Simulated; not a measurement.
## TeO2: muon and muonium states

Aim: the sites at which an implanted muon comes to rest in TeO2, and what a muon-spin experiment would see there. The muon is a hydrogen atom in the runs.

Calculated with an electronic-structure code; DFT, PBE, plane-wave PAW, PAW set soft_2, spin-polarised where the cell is neutral, scalar-relativistic.

### 1. The structure

The cell holds 25 atoms: 8 Te, 16 O and 1 H. Cell: a = 6.825 Å, b = 6.825 Å, c = 9.048 Å, α = 112.2°, β = 112.2°, γ = 90.0°. It derives from TeO2. Nearest the centre at fractional (0.407, 0.347, 0.382): H25 at 0.00 Å, O10 at 2.09 Å, O15 at 2.10 Å, O23 at 2.11 Å, O20 at 2.17 Å, Te1 at 2.17 Å, Te3 at 2.52 Å, Te4 at 2.81 Å. The cell carries charge +1.

### 2. Start at (0.407, 0.347, 0.382), cell charge +1

The muon is put into a void, 2.09 Å from the nearest atom. The cell has one electron fewer, as for a bare positive muon.

Contents of input.yaml:

```yaml
crystal:
  lattice:
    - [4.82587151, 4.82587151, 0.0]
    - [-4.82587151, 4.82587151, 0.0]
    - [0.0, -4.82587151, 7.65413938]
  atoms:
    - { symbol: Te, position: [0.22275235, 0.25, 0.5] }
    - { symbol: Te, position: [0.72275235, 0.75, 0.5] }
    - { symbol: Te, position: [0.625, 0.09775235, 0.25] }
    - { symbol: Te, position: [0.125, 0.59775235, 0.25] }
    - { symbol: Te, position: [0.875, 0.40224765, 0.75] }
    - { symbol: Te, position: [0.375, 0.90224765, 0.75] }
    - { symbol: Te, position: [0.02724765, 0.0, 0.0] }
    - { symbol: Te, position: [0.52724765, 0.5, 0.0] }
    - { symbol: O, position: [0.95792338, 0.0974122, 0.31527087] }
    - { symbol: O, position: [0.45792338, 0.5974122, 0.31527087] }
    - { symbol: O, position: [0.60734749, 0.46785867, 0.81527087] }
    - { symbol: O, position: [0.10734749, 0.96785867, 0.81527087] }
    - { symbol: O, position: [0.14265251, 0.4025878, 0.68472913] }
    - { symbol: O, position: [0.64265251, 0.9025878, 0.68472913] }
    - { symbol: O, position: [0.7224122, 0.48234749, 0.56527087] }
    - { symbol: O, position: [0.2224122, 0.98234749, 0.56527087] }
    - { symbol: O, position: [0.59285867, 0.83292338, 0.06527087] }
    - { symbol: O, position: [0.09285867, 0.33292338, 0.06527087] }
    - { symbol: O, position: [0.65714133, 0.01765251, 0.43472913] }
    - { symbol: O, position: [0.15714133, 0.51765251, 0.43472913] }
    - { symbol: O, position: [0.0275878, 0.66707662, 0.93472913] }
    - { symbol: O, position: [0.5275878, 0.16707662, 0.93472913] }
    - { symbol: O, position: [0.29207662, 0.03214133, 0.18472913] }
    - { symbol: O, position: [0.79207662, 0.53214133, 0.18472913] }
    - { symbol: H, position: [0.40698, 0.34662, 0.38201] }
total_charge: 1
kpoints:
  mp_grid: { grid: [2, 2, 2] }
scf:
  lower_state_search: "off"
  occupations: { method: fermi_dirac, width: 0.02 }
hamiltonian:
  xc: pbe
output:
  efg: { contact_densities: true, quadrupole_moments_barn: { O: -0.02558 } }
  forces: true
# [... lines on directions and stored grids left out ...]
relax:
  f_tol: 0.03
  max_steps: 35
```

Run with:

```console
$ dft run input.yaml --threads 4 --pin off --max-ram 8192MiB --backend cpu --events-out ev --progress --plain --runs-dir out
```

Numbers of over 12 decimals in the logs are rounded to 6 here.

The program printed:

```text
Te: output.efg is read without spin–orbit coupling, which moves field gradients at and beside such atoms by some per cent and up to a factor of two; PAW files take it under magnetization.noncollinear and magnetization.spin_orbit
Engine: dft, x86_64-unknown-linux-gnu
Pseudopotentials: kind: paw
Pseudopotential: Te, paw, valence charge 16, recommended cutoff 420 eV (normal), Te.paw
Pseudopotential: O, paw, valence charge 6, recommended cutoff 420 eV (normal), O.paw
Pseudopotential: H, paw, valence charge 1, recommended cutoff 420 eV (normal), H.paw
Functional definition: PBE
  parameter kappa = 0.804
  parameter beta = 0.066725
  exchange = pbe_x(kappa = kappa, mu = beta*pi^2/3)
  correlation = pbe_c(beta = beta)
Crystal: 25 atoms, lattice volume = 356.515 Å³
Basis set: ecut = 420 eV, 6973 PW (Γ), exchange–correlation on 96×96×128 points (8 copies of the dense FFT grid, shifted against one another)
Bands: 137, of which v1, the nominal top of the filled ones, is band 112 counted from 1 (111 counted from 0)
Symmetry: 1 space group operations
Space group: P1 (ITA 1), of the structure as read, at distance tolerance 7.1e-5 Å
k-points: 8
Non-local potential: Te, projectors of the file, l = 0: 2, l = 1: 2, l = 2: 2, l = 3: 2
Non-local potential: O, projectors of the file, l = 0: 2, l = 1: 2, l = 2: 1
Non-local potential: H, projectors of the file, l = 0: 2, l = 1: 1
PAW form: soft (Blöchl's): semilocal exchange-correlation on the pseudo side does not see the compensation charge
PAW one-centre angular grid: Te, 590 points (default); XC on 64 Gauss nodes
PAW one-centre angular grid: O, 110 points (default); XC on 64 Gauss nodes
PAW one-centre angular grid: H, 110 points (default); XC on 64 Gauss nodes
Initial density: superposition of atomic densities (neutral atoms scaled as one to the charged cell's electrons: chi_scale 0, normalization atom), corrected by the library's trained network
Initial wavefunctions: pseudopotential atomic-orbital guess
Functional: x = pbe(κ = 0.804, μ = 0.219515), c = pbe(β = 0.066725)
SCF iter   1: F=—  HF=-64924.909363 eV  |F-HF|=—  |Δ(HF+E_count)|=         —  Δρ=1.84e-2  dr2=1.96e0  ethr=1.77e-3  ⟨swp⟩=6.0  Hψ=4516  notcnv=0  defer=2
preconditioner: auto → Resta (q_TF=auto, 2.525 Å⁻¹)  ε∞=4.5  [insulator: Δε(μ)=1.889 eV  Ē_g=12.549 eV  σ=0.020 eV  W_gap=1.00  n_scr=102 (ndim 8)  ℏωp=23.6 eV  f_vac=0.054  D(μ)=0.00/eV (n_scr^D=0)  ε∞_Penn≈4.5]
SCF iter   2: F=—  HF=-64924.408383 eV  |F-HF|=—  |Δ(HF+E_count)|=   5.01e-1  Δρ=7.44e-3  dr2=2.82e-1  ethr=8.76e-4  ⟨swp⟩=3.0  Hψ=1347  notcnv=0  defer=135
SCF iter   3: F=—  HF=-64924.327363 eV  |F-HF|=—  |Δ(HF+E_count)|=   8.10e-2  Δρ=3.57e-3  dr2=4.59e-2  ethr=1.26e-4  ⟨swp⟩=3.0  Hψ=1513  notcnv=0  defer=135
[...]
--- Forces (eV/Å), atoms counted from 1 ---
  atom   1  Te    -0.00079922    -0.01299334     0.00088813
  atom   2  Te    -0.00632908    -0.00417272     0.00170975
  atom   3  Te    -0.00784759    -0.00089751     0.00936984
  atom   4  Te     0.00010434     0.00351363     0.01620550
  atom   5  Te    -0.00885390     0.00800826     0.00071224
  atom   6  Te    -0.00140167     0.00056570     0.00507327
  atom   7  Te    -0.00297420     0.00049567    -0.00682321
  atom   8  Te    -0.00374080     0.00224885    -0.01043044
[...]
atom  22  O      0.00459577    -0.00512389    -0.00354725
  atom  23  O      0.00247243     0.00563935     0.00474801
  atom  24  O      0.00358486     0.00306655     0.00629359
  atom  25  H      0.00425862     0.00850408    -0.00012896
  max |Σ_I F_I| component: 2.01e-5 eV/Å
--- PAW observables at the nuclei: V_zz in 10²¹ V/m², potentials from the cell's mean, atoms counted from 1 ---
[...]
atom  24  O  V_zz =   +12.181629   η = 0.4423   by run symmetry: allowed   C_q = -7.5346 MHz
            electrostatic potential = -624.776860 V   contact ρ = 2159.444878 e/Å³
  atom  25  H  V_zz =    +3.813205   η = 0.0950   by run symmetry: allowed
            electrostatic potential = -41.844579 V   contact ρ = 2.964776 e/Å³
--- Band table (eV; the first three rows and the last of 8) ---
  k-point 0: bands = [... 108 lower, 7.3771, 7.3796, 7.4794, 7.6390, 11.2223, 11.9098, 11.9650, 12.0273, ... 21 higher]
  k-point 1: bands = [... 108 lower, 7.4814, 7.5422, 7.6531, 7.7013, 11.3889, 11.4589, 11.8252, 11.8753, ... 21 higher]
  k-point 2: bands = [... 108 lower, 7.6940, 7.7691, 7.8594, 7.9645, 10.9552, 11.1399, 11.9453, 12.0004, ... 21 higher]
  k-point 7: bands = [... 108 lower, 7.6846, 7.7046, 7.8685, 7.9331, 11.3001, 11.3553, 11.5302, 11.5798, ... 21 higher]
--- Relaxed structure (16 steps of the walk, 16 accepted, 0 SCFs on fresh bases) ---
  F+E_penalty+E_count = -64927.93474552 eV   max|allowed force component| = 1.621e-2 eV/Å
  atoms:
    - { symbol: Te, position: [0.208908, 0.232947, 0.486808] }
    - { symbol: Te, position: [0.717888, 0.769975, 0.480989] }
    - { symbol: Te, position: [0.610462, 0.098646, 0.228999] }
    - { symbol: Te, position: [0.119559, 0.595966, 0.243116] }
    - { symbol: Te, position: [0.891477, 0.380888, 0.764533] }
    - { symbol: Te, position: [0.363805, 0.891012, 0.740581] }
    - { symbol: Te, position: [0.014661, -0.013022, -0.00982088] }
    - { symbol: Te, position: [0.518028, 0.493245, -0.00798809] }
    - { symbol: O, position: [0.944460, 0.083293, 0.293715] }
    - { symbol: O, position: [0.454527, 0.590755, 0.299630] }
    - { symbol: O, position: [0.607118, 0.455424, 0.806670] }
    - { symbol: O, position: [0.094000, 0.955275, 0.801895] }
    - { symbol: O, position: [0.131576, 0.396880, 0.676345] }
    - { symbol: O, position: [0.633778, 0.897838, 0.671419] }
    - { symbol: O, position: [0.720777, 0.474092, 0.571415] }
    - { symbol: O, position: [0.198709, 0.966018, 0.550286] }
[...]
- { symbol: O, position: [0.039038, 0.655775, 0.941657] }
    - { symbol: O, position: [0.521114, 0.159484, 0.932432] }
    - { symbol: O, position: [0.284295, 0.036937, 0.182337] }
    - { symbol: O, position: [0.784231, 0.537415, 0.185517] }
    - { symbol: H, position: [0.589065, 0.497496, 0.590960] }
[key lines of the parts left out:]
SCF converged after 7 iterations
Free energy (F): -64927.934746 eV
Fermi energy:    9.459632 eV
```

Run time: 96 s. Hardware: 4 threads of Intel Xeon Platinum 8488C (Sapphire Rapids), shared host; peak memory 1.5 GiB; 5.6 min of CPU time.

Step by step:

| step | energy less that of the first step (eV) | largest force component (eV/Å) |
| --- | --- | --- |
| 1 | 0.0000 | 1.3919 |
| 2 | -0.5662 | 0.6388 |
| 3 | -0.9474 | 1.4594 |
| 4 | -1.5742 | 2.3651 |
| 5 | -2.4154 | 2.3569 |
| 6 | -3.0417 | 1.2394 |
| 7 | -3.2412 | 2.2786 |
| 8 | -3.4340 | 0.5885 |
| 9 | -3.5466 | 0.4335 |
| 10 | -3.5874 | 0.6375 |
| 11 | -3.5974 | 0.3651 |
| 12 | -3.6087 | 0.1764 |
| 13 | -3.6153 | 0.0719 |
| 14 | -3.6162 | 0.0860 |
| 15 | -3.6175 | 0.0456 |
| 16 | -3.6180 | 0.0162 |

The atoms that moved most (Å):

| atom | dx | dy | dz | length |
| --- | --- | --- | --- | --- |
| H25 | 0.151 | 0.598 | 1.599 | 1.714 |
| Te2 | -0.120 | 0.165 | -0.146 | 0.250 |
| Te5 | 0.183 | -0.094 | 0.111 | 0.233 |
| Te3 | -0.074 | 0.036 | -0.161 | 0.181 |
| O16 | -0.036 | -0.121 | -0.115 | 0.170 |
| O17 | -0.070 | -0.017 | -0.152 | 0.168 |
| O9 | 0.003 | -0.029 | -0.165 | 0.168 |
| O18 | -0.061 | -0.051 | -0.133 | 0.154 |

Final coordinates:

```
Te O H
1.0
     4.82587    4.82587    0.00000
    -4.82587    4.82587    0.00000
     0.00000   -4.82587    7.65414
Te O H
8 16 1
Cartesian
  -0.1160 -0.2169 3.7261
  -0.2514 4.8590 3.6816
  2.4700 2.3169 1.7528
  -2.2991 2.2798 1.8608
  2.4640 2.4507 5.8518
  -2.5442 2.4816 5.6685
  0.1336 0.0553 -0.0752
  0.1196 4.9188 -0.0611
  4.1559 3.5424 2.2481
  -0.6574 3.5984 2.2934
  0.7321 1.2348 6.1744
  -4.1564 1.1938 6.1378
  -1.2803 -0.7137 5.1768
  -1.2743 4.1512 5.1391
  1.1905 3.0087 4.3737
  -3.7029 2.9652 4.2120
  -1.2284 6.5488 0.3475
  -1.2190 1.6891 0.3668
  3.0115 1.1993 3.2678
  -1.6778 1.1762 3.2932
  -2.9763 -1.1912 7.2076
  1.7452 -1.2153 7.1370
  1.1937 0.6703 1.3956
  1.1911 5.4828 1.4200
  0.4419 2.3917 4.5233
```

Nearest to the muon at the end: O 0.98 Å, O 2.04 Å, Te 2.42 Å, O 2.53 Å, Te 2.70 Å, O 2.74 Å. The second moment of the nuclear dipoles gives a zero-field width Δ of 0.024 μs⁻¹, carried by rare isotopes, so the decay isn't the Gaussian Kubo-Toyabe form.

### 3. Start at (0.407, 0.347, 0.382), neutral cell

The muon is put into a void, 2.09 Å from the nearest atom. The cell keeps the electron, as for muonium.

input.yaml: that of step 2 with these lines changed.

```diff
@@ -30,4 +30,5 @@
     - { symbol: O, position: [0.79207662, 0.53214133, 0.18472913] }
-    - { symbol: H, position: [0.40698, 0.34662, 0.38201] }
-total_charge: 1
+    - { symbol: H, position: [0.40698, 0.34662, 0.38201], spin: 0.8 }
+magnetization:
+  spin_polarized: true
 kpoints:
```

The program printed:

```text
[...]
Crystal: 25 atoms, lattice volume = 356.515 Å³
Basis set: ecut = 420 eV, 6973 PW (Γ), exchange–correlation on 96×96×128 points (8 copies of the dense FFT grid, shifted against one another)
Bands: 138, of which v1, the nominal top of the filled ones, is band 113 counted from 1 (112 counted from 0)
Symmetry: 1 space group operations
[...]
k-points: 8
[...]
Starting moments: Σ|m| = 0.8 μB on 1 of 25 sites
[...]
SCF iter   1: F=—  HF=-64918.957907 eV  |F-HF|=—  |Δ(HF+E_count)|=         —  Δρ=3.83e-2 (↑3.83e-2 ↓3.67e-2)  dr2=1.65e1  dr2_m=2.70e-2  M=1.000 μB ∫|m|=1.015 μB  β_m=1.00  ethr=3.10e-3  ⟨swp⟩=6.1  Hψ=9339  notcnv=0  defer=12
[...]
spin=Collinear: Resta preconditioning applied to the charge; magnetization (m = ρ↑ − ρ↓) channel mixes plain (no charge-response kernel on spin).
[...]
- { symbol: Te, position: [0.120621, 0.601821, 0.244247] }
    - { symbol: Te, position: [0.894074, 0.373909, 0.766898] }
    - { symbol: Te, position: [0.363504, 0.885808, 0.739948] }
    - { symbol: Te, position: [0.00681967, -0.014891, -0.011660] }
    - { symbol: Te, position: [0.514244, 0.494963, -0.00588984] }
    - { symbol: O, position: [0.943656, 0.089706, 0.291306] }
    - { symbol: O, position: [0.453510, 0.595706, 0.298219] }
    - { symbol: O, position: [0.610112, 0.452731, 0.810340] }
    - { symbol: O, position: [0.091617, 0.950943, 0.800616] }
    - { symbol: O, position: [0.135929, 0.392564, 0.676286] }
    - { symbol: O, position: [0.634315, 0.899369, 0.672274] }
    - { symbol: O, position: [0.727377, 0.475971, 0.572517] }
    - { symbol: O, position: [0.199907, 0.962603, 0.548705] }
[...]
- { symbol: O, position: [0.038118, 0.654416, 0.942278] }
    - { symbol: O, position: [0.518374, 0.155799, 0.933706] }
    - { symbol: O, position: [0.281258, 0.041694, 0.181101] }
    - { symbol: O, position: [0.783986, 0.544708, 0.189619] }
    - { symbol: H, position: [0.592340, 0.492676, 0.587402] }
[key lines of the parts left out:]
SCF converged after 8 iterations
Magnetization: -0.0000 μB (112.5000 up, 112.5000 down)
Free energy (F): -64917.061359 eV
Fermi energy:    10.852656 eV
```

It took 4.5 min on 4 threads; peak memory 1.6 GiB.

Step by step:

| step | energy less that of the first step (eV) | largest force component (eV/Å) |
| --- | --- | --- |
| 1 | 0.0000 | 0.7420 |
| 2 | -0.2918 | 0.4940 |
| 3 | -0.3628 | 0.2380 |
| 4 | -0.3910 | 0.1758 |
| 5 | -0.4116 | 0.1907 |
| 6 | -0.4340 | 0.2386 |
| 7 | -0.5538 | 0.7261 |
| 8 | -0.6890 | 1.3378 |
| 9 | -1.3454 | 0.9671 |
| 10 | -1.2641 | 6.1212 |
| 11 | -1.5576 | 1.1896 |
| 12 | -1.6691 | 0.4240 |
| 13 | -1.7459 | 0.1815 |
| 14 | -1.7878 | 0.2331 |
| 15 | -1.8017 | 0.5737 |
| 16 | -1.8166 | 0.2106 |
| 17 | -1.8230 | 0.0875 |
| 18 | -1.8242 | 0.0565 |
| 19 | -1.8249 | 0.0163 |

Relaxation step 10 was tried and not accepted.

The atoms that moved most (Å):

| atom | dx | dy | dz | length |
| --- | --- | --- | --- | --- |
| H25 | 0.190 | 0.608 | 1.572 | 1.696 |
| Te5 | 0.229 | -0.126 | 0.129 | 0.292 |
| Te2 | -0.095 | 0.182 | -0.134 | 0.245 |
| Te3 | -0.113 | 0.051 | -0.171 | 0.212 |
| O18 | -0.103 | -0.085 | -0.140 | 0.194 |
| O17 | -0.096 | -0.059 | -0.156 | 0.192 |
| O9 | -0.032 | 0.010 | -0.183 | 0.186 |
| O16 | -0.013 | -0.124 | -0.127 | 0.178 |

Final coordinates:

```cif
data_structure
_symmetry_space_group_name_H-M 'P 1'
_symmetry_Int_Tables_number 1
_cell_length_a 6.8248
_cell_length_b 6.8248
_cell_length_c 9.0485
_cell_angle_alpha 112.156
_cell_angle_beta 112.156
_cell_angle_gamma 90.000
_cell_volume 356.52
loop_
_atom_site_label
_atom_site_type_symbol
_atom_site_fract_x
_atom_site_fract_y
_atom_site_fract_z
_atom_site_occupancy
Te1 Te 0.21276 0.23218 0.48516 1
Te2 Te 0.72308 0.77002 0.48253 1
Te3 Te 0.60736 0.10362 0.22761 1
Te4 Te 0.12062 0.60182 0.24425 1
Te5 Te 0.89407 0.37391 0.76690 1
Te6 Te 0.36350 0.88581 0.73995 1
Te7 Te 0.00682 0.98511 0.98834 1
Te8 Te 0.51424 0.49496 0.99411 1
O9 O 0.94366 0.08971 0.29131 1
O10 O 0.45351 0.59571 0.29822 1
O11 O 0.61011 0.45273 0.81034 1
O12 O 0.09162 0.95094 0.80062 1
O13 O 0.13593 0.39256 0.67629 1
O14 O 0.63432 0.89937 0.67227 1
O15 O 0.72738 0.47597 0.57252 1
O16 O 0.19991 0.96260 0.54871 1
O17 O 0.56665 0.82661 0.04487 1
O18 O 0.06412 0.32563 0.04693 1
O19 O 0.65266 0.02582 0.42530 1
O20 O 0.17058 0.51226 0.43169 1
O21 O 0.03812 0.65442 0.94228 1
O22 O 0.51837 0.15580 0.93371 1
O23 O 0.28126 0.04169 0.18110 1
O24 O 0.78399 0.54471 0.18962 1
H25 H 0.59234 0.49268 0.58740 1
```

Nearest to the muon at the end: O 0.98 Å, O 2.09 Å, Te 2.45 Å, O 2.57 Å, Te 2.70 Å, O 2.72 Å. The cell's moment is 0.00 μB: the start moment was lost and the run ended unpolarised, so it gives no muonium coupling; whether a polarised solution lies lower at this site wasn't tested.

### 4. Start at (1.070, 0.058, 0.415), cell charge +1

The muon is put 1.06 Å from its nearest atom, a rough guess at a bonding site. The cell has one electron fewer, as for a bare positive muon.

input.yaml: that of step 3 with these lines changed.

```diff
@@ -30,5 +30,4 @@
     - { symbol: O, position: [0.79207662, 0.53214133, 0.18472913] }
-    - { symbol: H, position: [0.40698, 0.34662, 0.38201], spin: 0.8 }
-magnetization:
-  spin_polarized: true
+    - { symbol: H, position: [1.06976, 0.05795, 0.41464] }
+total_charge: 1
 kpoints:
@@ -43,3 +42,2 @@
   forces: true
-# [... lines on directions and stored grids left out ...]
 relax:
```

The program printed:

```text
[...]
Crystal: 25 atoms, lattice volume = 356.515 Å³
Basis set: ecut = 420 eV, 6973 PW (Γ), exchange–correlation on 96×96×128 points (8 copies of the dense FFT grid, shifted against one another)
Bands: 137, of which v1, the nominal top of the filled ones, is band 112 counted from 1 (111 counted from 0)
Symmetry: 1 space group operations
[...]
k-points: 8
[...]
SCF iter   1: F=—  HF=-64923.150238 eV  |F-HF|=—  |Δ(HF+E_count)|=         —  Δρ=1.22e-2  dr2=6.11e-1  ethr=1.77e-3  ⟨swp⟩=6.0  Hψ=4462  notcnv=0  defer=7
[...]
SCF iter   7: F=-64922.935176 eV  HF=-64922.935174 eV  |F-HF|=1.63e-6  |Δ(HF+E_count)|=   3.87e-5  Δρ=4.23e-5  dr2=6.14e-6  ethr=1.00e-8  ⟨swp⟩=4.1  Hψ=3497  notcnv=0
SCF 1 converged in 7 iterations: F = -64922.935176 eV  dr2 = 6.14e-6
[...]
- { symbol: Te, position: [0.592298, 0.103903, 0.242152] }
    - { symbol: Te, position: [0.135382, 0.594932, 0.248120] }
    - { symbol: Te, position: [0.884621, 0.400837, 0.751744] }
    - { symbol: Te, position: [0.380057, 0.904115, 0.753550] }
    - { symbol: Te, position: [0.011453, -0.00354933, -0.00995568] }
    - { symbol: Te, position: [0.528643, 0.505701, 0.00438259] }
    - { symbol: O, position: [0.978838, 0.106144, 0.332809] }
    - { symbol: O, position: [0.465437, 0.584153, 0.311577] }
    - { symbol: O, position: [0.604919, 0.458932, 0.809517] }
    - { symbol: O, position: [0.098303, 0.960076, 0.806537] }
    - { symbol: O, position: [0.167911, 0.425039, 0.703149] }
    - { symbol: O, position: [0.654576, 0.907123, 0.693885] }
    - { symbol: O, position: [0.728442, 0.480256, 0.563408] }
    - { symbol: O, position: [0.232892, 0.992747, 0.568035] }
[...]
- { symbol: O, position: [0.027160, 0.670730, 0.943704] }
    - { symbol: O, position: [0.529565, 0.170506, 0.946969] }
    - { symbol: O, position: [0.282478, 0.036460, 0.187996] }
    - { symbol: O, position: [0.800708, 0.549796, 0.191672] }
    - { symbol: H, position: [0.974551, -0.025066, 0.353036] }
[key lines of the parts left out:]
SCF converged after 3 iterations
Free energy (F): -64927.934759 eV
Fermi energy:    9.461553 eV
```

The job ended after 64 s (4 threads; peak memory 1.4 GiB).

Step by step:

| step | energy less that of the first step (eV) | largest force component (eV/Å) |
| --- | --- | --- |
| 1 | 0.0000 | 14.1938 |
| 2 | -3.4181 | 4.3055 |
| 3 | -4.5375 | 1.5301 |
| 4 | -4.8072 | 0.8494 |
| 5 | -4.9274 | 0.4728 |
| 6 | -4.9769 | 0.3494 |
| 7 | -4.9881 | 0.3982 |
| 8 | -4.9383 | 0.5330 |
| 9 | -4.9975 | 0.0696 |
| 10 | -4.9983 | 0.0631 |
| 11 | -4.9992 | 0.0531 |
| 12 | -4.9996 | 0.0195 |
| 13 | -4.9996 | 0.0195 |

Relaxation step 8 was tried and not accepted.

The atoms that moved most (Å):

| atom | dx | dy | dz | length |
| --- | --- | --- | --- | --- |
| H25 | -0.059 | -0.563 | -0.472 | 0.737 |
| Te1 | 0.071 | 0.211 | 0.196 | 0.297 |
| Te3 | -0.187 | -0.090 | -0.060 | 0.217 |
| O13 | 0.014 | 0.141 | 0.141 | 0.200 |
| O9 | 0.059 | 0.058 | 0.134 | 0.158 |
| O24 | -0.044 | 0.093 | 0.053 | 0.116 |
| Te7 | -0.059 | -0.045 | -0.076 | 0.107 |
| O10 | 0.100 | -0.010 | -0.028 | 0.105 |

The relaxed structure:

```cif
data_structure
_symmetry_space_group_name_H-M 'P 1'
_symmetry_Int_Tables_number 1
_cell_length_a 6.8248
_cell_length_b 6.8248
_cell_length_c 9.0485
_cell_angle_alpha 112.156
_cell_angle_beta 112.156
_cell_angle_gamma 90.000
_cell_volume 356.52
loop_
_atom_site_label
_atom_site_type_symbol
_atom_site_fract_x
_atom_site_fract_y
_atom_site_fract_z
_atom_site_occupancy
Te1 Te 0.26482 0.27731 0.52565 1
Te2 Te 0.73088 0.74971 0.50197 1
Te3 Te 0.59230 0.10390 0.24215 1
Te4 Te 0.13538 0.59493 0.24812 1
Te5 Te 0.88462 0.40084 0.75174 1
Te6 Te 0.38006 0.90411 0.75355 1
Te7 Te 0.01145 0.99645 0.99004 1
Te8 Te 0.52864 0.50570 0.00438 1
O9 O 0.97884 0.10614 0.33281 1
O10 O 0.46544 0.58415 0.31158 1
O11 O 0.60492 0.45893 0.80952 1
O12 O 0.09830 0.96008 0.80654 1
O13 O 0.16791 0.42504 0.70315 1
O14 O 0.65458 0.90712 0.69389 1
O15 O 0.72844 0.48026 0.56341 1
O16 O 0.23289 0.99275 0.56803 1
O17 O 0.58989 0.84071 0.06063 1
O18 O 0.09112 0.33081 0.05447 1
O19 O 0.65454 0.01943 0.43231 1
O20 O 0.16027 0.51715 0.43732 1
O21 O 0.02716 0.67073 0.94370 1
O22 O 0.52957 0.17051 0.94697 1
O23 O 0.28248 0.03646 0.18800 1
O24 O 0.80071 0.54980 0.19167 1
H25 H 0.97455 0.97493 0.35304 1
```

Nearest to the muon at the end: O 0.98 Å, O 2.04 Å, Te 2.42 Å, O 2.53 Å, Te 2.70 Å, O 2.73 Å. The second moment of the nuclear dipoles gives a zero-field width Δ of 0.024 μs⁻¹, carried by rare isotopes, so the decay isn't the Gaussian Kubo-Toyabe form.

(Continued in part 2 of 2.)

[Logs are printed without paths, hosts, clocks, repeated set-up lines and the standing remarks that a program may print on its own settings, such as how far it seeks lower states.]

[Hosts, paths, dates, database ids (printed as entryN), source tags and the programs' standing remarks are cut or masked in the printed files.]
